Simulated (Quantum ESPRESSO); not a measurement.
# PtSe2: valence-band photoemission, part 7 of 16

Aim: the valence spectrum of PtSe2 from He I to hard X-rays, and which orbitals make each feature.

From the literature, measured:
- Band energy, bulk type-II Dirac point on Gamma-A at kz = 0.37 c*, against Fermi level: -1.48 eV (ARPES; single crystal cleaved in situ; 20 K). “Experimental evidence of type-II Dirac fermions in PtSe2”, 2017, arxiv:1703.04242.

Quantum ESPRESSO 7.5; DFT, PBE, plane waves, ultrasoft GBRV pseudopotentials, scalar-relativistic (the session's first sound run).

So far. Step 5 (The base run: bands): Of the bands kept, 3 cross the Fermi level on this path. Step 6 (With spin–orbit coupling: self-consistent run): The run ends at a pressure of 7.50 GPa, with forces up to 0.58 eV/Å.

The database entry behind the starting cell has ideal inner coordinates that were not refined, so it need not match the best structure at ambient conditions.

## 8. Projected DOS and spectra

Level of this step: DFT, PBE, plane waves, norm-conserving PseudoDojo pseudopotentials, with spin-orbit coupling (Quantum ESPRESSO).

projwfc.x splits the states by atom and shell, which the spectra need, since each shell has its own cross section.

Input file projwfc.in:

```
&projwfc
  prefix = 'pes'
  outdir = './tmp'
  filpdos = 'pes'
  ngauss = 0
  degauss = 0.00588
  DeltaE = 0.05
  Emin = -14.09
  Emax = 25.91
/
```

Started as:

```bash
$ OMP_NUM_THREADS=1 mpirun -n 4 projwfc.x -nk 4 -in projwfc.in > projwfc.out
```

Output:

```text
[banner, memory and clock lines left out]
Program PROJWFC v.7.5 starts

          URL

     ./tmp/pes.save/

     IMPORTANT: XC functional enforced from input :
     Exchange-correlation= PBE
                           (   1   4   3   4   0   0   0)
     Any further DFT definition will be discarded
     Please, verify this is what you really want

     G-vector sticks info

     Gaussian broadening (read from input): ngauss,degauss=   0    0.005880

     Calling projwave ....

  Problem Sizes
  natomwfc =           56
  nbnd     =           70
  nkstot   =          131
  npwx     =         5566
  nkb      =          130

     Atomic states used for projection
     (read from pseudopotential files):

     state #   1: atom   1 (Pt ), wfc  1 (l=0 j=0.5 m_j=-0.5)
     state #   2: atom   1 (Pt ), wfc  1 (l=0 j=0.5 m_j= 0.5)
     state #   3: atom   1 (Pt ), wfc  2 (l=1 j=1.5 m_j=-1.5)
     state #   4: atom   1 (Pt ), wfc  2 (l=1 j=1.5 m_j=-0.5)
     state #   5: atom   1 (Pt ), wfc  2 (l=1 j=1.5 m_j= 0.5)
     state #   6: atom   1 (Pt ), wfc  2 (l=1 j=1.5 m_j= 1.5)
     state #   7: atom   1 (Pt ), wfc  3 (l=1 j=0.5 m_j=-0.5)
     state #   8: atom   1 (Pt ), wfc  3 (l=1 j=0.5 m_j= 0.5)
     state #   9: atom   1 (Pt ), wfc  4 (l=2 j=2.5 m_j=-2.5)
     state #  10: atom   1 (Pt ), wfc  4 (l=2 j=2.5 m_j=-1.5)
     state #  11: atom   1 (Pt ), wfc  4 (l=2 j=2.5 m_j=-0.5)
     state #  12: atom   1 (Pt ), wfc  4 (l=2 j=2.5 m_j= 0.5)
     state #  13: atom   1 (Pt ), wfc  4 (l=2 j=2.5 m_j= 1.5)
     state #  14: atom   1 (Pt ), wfc  4 (l=2 j=2.5 m_j= 2.5)
     state #  15: atom   1 (Pt ), wfc  5 (l=2 j=1.5 m_j=-1.5)
     state #  16: atom   1 (Pt ), wfc  5 (l=2 j=1.5 m_j=-0.5)
     state #  17: atom   1 (Pt ), wfc  5 (l=2 j=1.5 m_j= 0.5)
     state #  18: atom   1 (Pt ), wfc  5 (l=2 j=1.5 m_j= 1.5)
     state #  19: atom   1 (Pt ), wfc  6 (l=0 j=0.5 m_j=-0.5)
     state #  20: atom   1 (Pt ), wfc  6 (l=0 j=0.5 m_j= 0.5)
     state #  21: atom   2 (Se ), wfc  1 (l=2 j=2.5 m_j=-2.5)
     state #  22: atom   2 (Se ), wfc  1 (l=2 j=2.5 m_j=-1.5)
     state #  23: atom   2 (Se ), wfc  1 (l=2 j=2.5 m_j=-0.5)
     state #  24: atom   2 (Se ), wfc  1 (l=2 j=2.5 m_j= 0.5)
     state #  25: atom   2 (Se ), wfc  1 (l=2 j=2.5 m_j= 1.5)
     state #  26: atom   2 (Se ), wfc  1 (l=2 j=2.5 m_j= 2.5)
     state #  27: atom   2 (Se ), wfc  2 (l=2 j=1.5 m_j=-1.5)
     state #  28: atom   2 (Se ), wfc  2 (l=2 j=1.5 m_j=-0.5)
     state #  29: atom   2 (Se ), wfc  2 (l=2 j=1.5 m_j= 0.5)
     state #  30: atom   2 (Se ), wfc  2 (l=2 j=1.5 m_j= 1.5)
     state #  31: atom   2 (Se ), wfc  3 (l=0 j=0.5 m_j=-0.5)
     state #  32: atom   2 (Se ), wfc  3 (l=0 j=0.5 m_j= 0.5)
     state #  33: atom   2 (Se ), wfc  4 (l=1 j=1.5 m_j=-1.5)
     state #  34: atom   2 (Se ), wfc  4 (l=1 j=1.5 m_j=-0.5)
     state #  35: atom   2 (Se ), wfc  4 (l=1 j=1.5 m_j= 0.5)
     state #  36: atom   2 (Se ), wfc  4 (l=1 j=1.5 m_j= 1.5)
     state #  37: atom   2 (Se ), wfc  5 (l=1 j=0.5 m_j=-0.5)
     state #  38: atom   2 (Se ), wfc  5 (l=1 j=0.5 m_j= 0.5)
     state #  39: atom   3 (Se ), wfc  1 (l=2 j=2.5 m_j=-2.5)
     state #  40: atom   3 (Se ), wfc  1 (l=2 j=2.5 m_j=-1.5)
     state #  41: atom   3 (Se ), wfc  1 (l=2 j=2.5 m_j=-0.5)
     state #  42: atom   3 (Se ), wfc  1 (l=2 j=2.5 m_j= 0.5)
     state #  43: atom   3 (Se ), wfc  1 (l=2 j=2.5 m_j= 1.5)
     state #  44: atom   3 (Se ), wfc  1 (l=2 j=2.5 m_j= 2.5)
     state #  45: atom   3 (Se ), wfc  2 (l=2 j=1.5 m_j=-1.5)
     state #  46: atom   3 (Se ), wfc  2 (l=2 j=1.5 m_j=-0.5)
     state #  47: atom   3 (Se ), wfc  2 (l=2 j=1.5 m_j= 0.5)
     state #  48: atom   3 (Se ), wfc  2 (l=2 j=1.5 m_j= 1.5)
     state #  49: atom   3 (Se ), wfc  3 (l=0 j=0.5 m_j=-0.5)
     state #  50: atom   3 (Se ), wfc  3 (l=0 j=0.5 m_j= 0.5)
     state #  51: atom   3 (Se ), wfc  4 (l=1 j=1.5 m_j=-1.5)
     state #  52: atom   3 (Se ), wfc  4 (l=1 j=1.5 m_j=-0.5)
     state #  53: atom   3 (Se ), wfc  4 (l=1 j=1.5 m_j= 0.5)
     state #  54: atom   3 (Se ), wfc  4 (l=1 j=1.5 m_j= 1.5)
     state #  55: atom   3 (Se ), wfc  5 (l=1 j=0.5 m_j=-0.5)
     state #  56: atom   3 (Se ), wfc  5 (l=1 j=0.5 m_j= 0.5)

 k =   0.0000000000  0.0000000000  0.0000000000
==== e(   1) =   -85.62593 eV ====
     psi = 0.495*[#   1]+0.495*[#   2]+0.001*[#  34]+0.001*[#  35]+0.001*[#  52]
          +0.001*[#  53]
    |psi|^2 = 1.000
==== e(   2) =   -85.62593 eV ====
     psi = 0.495*[#   1]+0.495*[#   2]+0.001*[#  34]+0.001*[#  35]+0.001*[#  52]
          +0.001*[#  53]
    |psi|^2 = 1.000
==== e(   3) =   -50.90998 eV ====
     psi = 0.499*[#   7]+0.499*[#   8]
    |psi|^2 = 1.000
==== e(   4) =   -50.90998 eV ====
     psi = 0.499*[#   7]+0.499*[#   8]
    |psi|^2 = 1.000
==== e(   5) =   -36.00306 eV ====
     psi = 0.487*[#   3]+0.487*[#   6]+0.005*[#  27]+0.005*[#  30]+0.005*[#  45]
          +0.005*[#  48]
    |psi|^2 = 1.000
==== e(   6) =   -36.00306 eV ====
     psi = 0.487*[#   3]+0.487*[#   6]+0.005*[#  27]+0.005*[#  30]+0.005*[#  45]
          +0.005*[#  48]
    |psi|^2 = 1.000
==== e(   7) =   -35.93493 eV ====
     psi = 0.493*[#   4]+0.493*[#   5]+0.003*[#  28]+0.003*[#  29]+0.003*[#  46]
          +0.003*[#  47]
    |psi|^2 = 1.000
==== e(   8) =   -35.93493 eV ====
     psi = 0.493*[#   4]+0.493*[#   5]+0.003*[#  28]+0.003*[#  29]+0.003*[#  46]
          +0.003*[#  47]
    |psi|^2 = 1.000
==== e(   9) =   -35.29321 eV ====
     psi = 0.250*[#  27]+0.250*[#  30]+0.250*[#  45]+0.250*[#  48]
    |psi|^2 = 1.000
==== e(  10) =   -35.29321 eV ====
     psi = 0.250*[#  27]+0.250*[#  30]+0.250*[#  45]+0.250*[#  48]
    |psi|^2 = 1.000
==== e(  11) =   -35.27844 eV ====
     psi = 0.245*[#  27]+0.245*[#  30]+0.245*[#  45]+0.245*[#  48]+0.009*[#   3]
          +0.009*[#   6]
    |psi|^2 = 1.000
==== e(  12) =   -35.27844 eV ====
     psi = 0.245*[#  27]+0.245*[#  30]+0.245*[#  45]+0.245*[#  48]+0.009*[#   3]
          +0.009*[#   6]
    |psi|^2 = 1.000
==== e(  13) =   -35.26466 eV ====
     psi = 0.250*[#  28]+0.250*[#  29]+0.250*[#  46]+0.250*[#  47]
    |psi|^2 = 1.000
==== e(  14) =   -35.26466 eV ====
     psi = 0.250*[#  28]+0.250*[#  29]+0.250*[#  46]+0.250*[#  47]
    |psi|^2 = 1.000
==== e(  15) =   -35.25560 eV ====
     psi = 0.247*[#  28]+0.247*[#  29]+0.247*[#  46]+0.247*[#  47]+0.005*[#   4]
          +0.005*[#   5]
    |psi|^2 = 1.000
==== e(  16) =   -35.25560 eV ====
     psi = 0.247*[#  28]+0.247*[#  29]+0.247*[#  46]+0.247*[#  47]+0.005*[#   4]
          +0.005*[#   5]
    |psi|^2 = 1.000
[...]
psi = 0.250*[#  21]+0.250*[#  26]+0.250*[#  39]+0.250*[#  44]
[...]
psi = 0.250*[#  21]+0.250*[#  26]+0.250*[#  39]+0.250*[#  44]
[...]
psi = 0.499*[#   7]+0.499*[#   8]
[...]
+0.002*[#  55]+0.002*[#  56]
[...]
+0.002*[#  55]+0.002*[#  56]
[...]
+0.011*[#  34]+0.011*[#  35]+0.011*[#  52]+0.011*[#  53]
[...]
+0.011*[#  34]+0.011*[#  35]+0.011*[#  52]+0.011*[#  53]
[...]
+0.002*[#  19]+0.002*[#  20]
[...]
+0.002*[#  19]+0.002*[#  20]
[...]
+0.018*[#  11]+0.018*[#  12]+0.017*[#  16]+0.017*[#  17]
[...]
+0.018*[#  11]+0.018*[#  12]+0.017*[#  16]+0.017*[#  17]
[...]
psi = 0.001*[#  11]+0.001*[#  12]
[...]
psi = 0.001*[#  11]+0.001*[#  12]
[...]
k =   0.0000000000  0.0000000000  0.1839193994
[...]
psi = 0.499*[#   7]+0.499*[#   8]
[...]
psi = 0.499*[#   7]+0.499*[#   8]
[...]
+0.004*[#  55]+0.004*[#  56]+0.003*[#  19]+0.003*[#  20]
[...]
+0.004*[#  55]+0.004*[#  56]+0.003*[#  19]+0.003*[#  20]
[...]
+0.019*[#  11]+0.019*[#  12]+0.018*[#  16]+0.018*[#  17]
[...]
+0.019*[#  11]+0.019*[#  12]+0.018*[#  16]+0.018*[#  17]
[...]
psi = 0.001*[#  16]+0.001*[#  17]
[...]
psi = 0.001*[#  16]+0.001*[#  17]
[...]
k =   0.0000000000  0.0000000000  0.2758790992
[...]
+0.005*[#  55]+0.005*[#  56]+0.003*[#  19]+0.003*[#  20]
[...]
+0.005*[#  55]+0.005*[#  56]+0.003*[#  19]+0.003*[#  20]
[...]
+0.001*[#   1]+0.001*[#   2]
[...]
+0.001*[#   1]+0.001*[#   2]
[...]
+0.020*[#  11]+0.020*[#  12]+0.019*[#  16]+0.019*[#  17]
[...]
+0.020*[#  11]+0.020*[#  12]+0.019*[#  16]+0.019*[#  17]
[...]
k =   0.0000000000  0.0000000000 -0.3678387989
[...]
+0.004*[#  55]+0.004*[#  56]
[...]
+0.004*[#  55]+0.004*[#  56]
[...]
+0.014*[#  49]+0.014*[#  50]
[...]
+0.014*[#  49]+0.014*[#  50]
[...]
+0.001*[#   1]+0.001*[#   2]
[...]
+0.001*[#   1]+0.001*[#   2]
[...]
k =   0.0000000000  0.0962250449  0.0000000000
[...]
+0.001*[#  16]+0.001*[#  17]
[...]
+0.001*[#  16]+0.001*[#  17]
[...]
+0.001*[#  31]+0.001*[#  32]+0.001*[#  49]+0.001*[#  50]
[...]
+0.001*[#  31]+0.001*[#  32]+0.001*[#  49]+0.001*[#  50]
[...]
+0.001*[#  52]+0.001*[#  53]
[...]
+0.001*[#  52]+0.001*[#  53]
[...]
psi = 0.001*[#  10]+0.001*[#  13]
[...]
psi = 0.001*[#  10]+0.001*[#  13]
[...]
k =   0.0000000000  0.0962250449  0.0919596997
[...]
psi = 0.499*[#   7]+0.499*[#   8]
[...]
psi = 0.499*[#   7]+0.499*[#   8]
[...]
psi = 0.249*[#  23]+0.249*[#  24]+0.249*[#  41]+0.249*[#  42]
[...]
psi = 0.249*[#  23]+0.249*[#  24]+0.249*[#  41]+0.249*[#  42]
[...]
+0.001*[#  11]+0.001*[#  12]
[...]
+0.001*[#  11]+0.001*[#  12]
[...]
[... cut ...]
[#  38]
[...]
+0.002*[#  50]
[...]
+0.002*[#  50]
[...]
+0.001*[#  13]
[...]
+0.001*[#  13]
[...]
+0.003*[#  34]+0.003*[#  35]+0.003*[#  52]+0.003*[#  53]
[...]
+0.003*[#  34]+0.003*[#  35]+0.003*[#  52]+0.003*[#  53]
[...]
+0.001*[#  52]+0.001*[#  53]+0.001*[#  55]+0.001*[#  56]
[...]
+0.001*[#  52]+0.001*[#  53]+0.001*[#  55]+0.001*[#  56]
[...]
+0.001*[#  37]+0.001*[#  38]+0.001*[#  55]+0.001*[#  56]
[...]
+0.001*[#  37]+0.001*[#  38]+0.001*[#  55]+0.001*[#  56]
[...]
psi = 0.007*[#  19]+0.007*[#  20]+0.001*[#  10]+0.001*[#  13]
[...]
psi = 0.007*[#  19]+0.007*[#  20]+0.001*[#  10]+0.001*[#  13]
[...]
psi = 0.004*[#  19]+0.004*[#  20]
[...]
psi = 0.004*[#  19]+0.004*[#  20]
[...]
k =  -0.1666666667  0.4811252243 -0.2758790992
[...]
+0.001*[#  55]+0.001*[#  56]
[...]
+0.001*[#  55]+0.001*[#  56]
[...]
psi = 0.498*[#   7]+0.498*[#   8]
[...]
psi = 0.498*[#   7]+0.498*[#   8]
[...]
+0.002*[#  47]
[...]
+0.002*[#  47]
[...]
+0.002*[#  48]
[...]
+0.002*[#  48]
[...]
+0.001*[#   4]+0.001*[#   5]
[...]
+0.001*[#   4]+0.001*[#   5]
[...]
psi = 0.250*[#  21]+0.250*[#  26]+0.250*[#  39]+0.250*[#  44]
[...]
psi = 0.250*[#  21]+0.250*[#  26]+0.250*[#  39]+0.250*[#  44]
[...]
psi = 0.248*[#  21]+0.248*[#  26]+0.248*[#  39]+0.248*[#  44]
[...]
psi = 0.248*[#  21]+0.248*[#  26]+0.248*[#  39]+0.248*[#  44]
[...]
+0.004*[#  24]+0.004*[#  41]+0.004*[#  42]
    |psi|^2 = 1.000
==== e(  24) =   -34.37814 eV ====
     psi = 0.245*[#  22]+0.245*[#  25]+0.245*[#  40]+0.245*[#  43]+0.004*[#  23]
          +0.004*[#  24]+0.004*[#  41]+0.004*[#  42]
    |psi|^2 = 1.000
==== e(  25) =   -34.36676 eV ====
     psi = 0.247*[#  23]+0.247*[#  24]+0.247*[#  41]+0.247*[#  42]+0.003*[#  22]
          +0.003*[#  25]+0.003*[#  40]+0.003*[#  43]
    |psi|^2 = 1.000
==== e(  26) =   -34.36676 eV ====
     psi = 0.247*[#  23]+0.247*[#  24]+0.247*[#  41]+0.247*[#  42]+0.003*[#  22]
          +0.003*[#  25]+0.003*[#  40]+0.003*[#  43]
    |psi|^2 = 1.000
==== e(  27) =   -34.36505 eV ====
     psi = 0.246*[#  23]+0.246*[#  24]+0.246*[#  41]+0.246*[#  42]+0.003*[#  22]
          +0.003*[#  25]+0.003*[#  40]+0.003*[#  43]
    |psi|^2 = 1.000
==== e(  28) =   -34.36505 eV ====
     psi = 0.246*[#  23]+0.246*[#  24]+0.246*[#  41]+0.246*[#  42]+0.003*[#  22]
          +0.003*[#  25]+0.003*[#  40]+0.003*[#  43]
    |psi|^2 = 1.000
==== e(  29) =    -0.00257 eV ====
     psi = 0.215*[#  31]+0.215*[#  32]+0.215*[#  49]+0.215*[#  50]+0.016*[#   9]
[...]
+0.002*[#  37]+0.002*[#  38]+0.002*[#  55]+0.002*[#  56]+0.001*[#  33]
          +0.001*[#  36]+0.001*[#  51]+0.001*[#  54]
    |psi|^2 = 0.998
==== e(  30) =    -0.00257 eV ====
     psi = 0.215*[#  31]+0.215*[#  32]+0.215*[#  49]+0.215*[#  50]+0.016*[#   9]
          +0.016*[#  14]+0.015*[#  19]+0.015*[#  20]+0.010*[#  16]+0.010*[#  17]
          +0.008*[#  11]+0.008*[#  12]+0.003*[#  34]+0.003*[#  35]+0.003*[#  52]
          +0.003*[#  53]+0.003*[#  15]+0.003*[#  18]+0.003*[#  10]+0.003*[#  13]
          +0.002*[#  37]+0.002*[#  38]+0.002*[#  55]+0.002*[#  56]+0.001*[#  33]
          +0.001*[#  36]+0.001*[#  51]+0.001*[#  54]
    |psi|^2 = 0.998
==== e(  31) =     0.04220 eV ====
     psi = 0.214*[#  31]+0.214*[#  32]+0.214*[#  49]+0.214*[#  50]+0.021*[#  10]
          +0.021*[#  13]+0.018*[#  15]+0.018*[#  18]+0.012*[#  19]+0.012*[#  20]
          +0.005*[#  16]+0.005*[#  17]+0.004*[#   9]+0.004*[#  14]+0.002*[#  11]
          +0.002*[#  12]+0.002*[#  34]+0.002*[#  35]+0.002*[#  52]+0.002*[#  53]
```

Run time: 5 s. Hardware: 4 MPI ranks of Arm Neoverse V2, shared host; 21 s of CPU time.

This step gave:

```yaml
share_of_occupied_states_in_no_projected_shell: 0.0094 of the occupied states in the window
dos_at_the_fermi_level: 0.7576 states/eV/cell
```

The DOS has structure finer than the step of the table below, so its rows give means over 1 eV, whole bins alone (the curve runs from -17.4 to 9.47 eV). Peaks (eV: height): total -13.7: 4.39, -7.0: 3.92, -6.4: 5.33, -3.6: 5.5; Se 4p -7.0: 2.07, -6.4: 2.20, -1.7: 1.78, 1.6: 2.00; Pt 5d -6.4: 2.94, -5.1: 2.11, -4.3: 2.58, -3.6: 3.72; Pt 6s -7.0: 0.344, 4.6: 0.772, 5.2: 0.486, 5.9: 0.322; Se 4s -13.7: 3.83.

* holds the states left over by the projection beside any projected weight of its own. DOS against E, zero at the Fermi level; means over each step; values in states/eV/cell:

```
E (eV)    total    Se 4p    Pt 5d    Pt 6s    Se 4s   Pt 6p*
   -16   0.0845  0.00184   4.5e-4   0.0287   0.0533   3.3e-5
   -15    0.757   0.0389   0.0108    0.171    0.534  0.00117
   -14     2.73   0.0761    0.227   0.0822     2.33  0.00493
   -13    0.430  0.00614   0.0353  0.00107    0.386   6.1e-4
   -12        0        0        0        0        0        0
   -11        0        0        0        0        0        0
   -10        0        0        0        0        0        0
    -9        0        0        0        0        0        0
    -8    0.173   0.0978   0.0430   0.0275  0.00349  0.00107
    -7     2.49     1.23     1.02    0.169   0.0502   0.0171
    -6     3.29     1.43     1.62    0.104    0.105   0.0272
    -5     2.87     1.08     1.59   0.0601    0.112   0.0304
    -4     2.78    0.783     1.86   0.0686   0.0419   0.0313
    -3     2.67     1.22     1.29   0.0653   0.0603   0.0421
    -2     2.46     1.57    0.775   0.0185   0.0441   0.0522
    -1     1.05    0.799    0.198  0.00693   0.0211   0.0266
     0    0.827    0.507    0.249  0.00418   0.0426   0.0243
     1     2.18     1.39    0.629   0.0177   0.0587   0.0873
     2     1.20    0.829    0.314  0.00500   0.0167   0.0363
     3  0.00185   4.0e-5        0   1.7e-6   8.9e-6  0.00180
     4    0.693    0.159   0.0129    0.219   0.0182    0.284
     5     1.60    0.314   0.0238    0.417   0.0485    0.796
     6     1.26    0.121   0.0113    0.194   0.0251    0.908
     7     1.59   0.0449  0.00882   0.0628  0.00923     1.47
     8     2.16   0.0558   0.0106   0.0553  0.00721     2.03
```

Side by side:

```
                               quantity  this run  base run  difference
DOS at the Fermi level (states/eV/cell)    0.7576    0.7264      0.0312
```

[end of part 7 of 16]

[Logs are printed without paths, hosts, clocks, repeated set-up lines and the standing remarks that a program may print on its own settings, such as how far it seeks lower states.]

[Hosts, paths, dates, database ids (printed as entryN), source tags and the programs' standing remarks are cut or masked in the printed files.]

[Maps of the electrostatic potential energy from the unnamed code leave out the sawtooth potential of an applied field or a dipole correction, so their vacuum need not be flat; work functions include it.]

[Peak lists hold at most the 14 tallest peaks of each spectrum; further lines can be left out.]
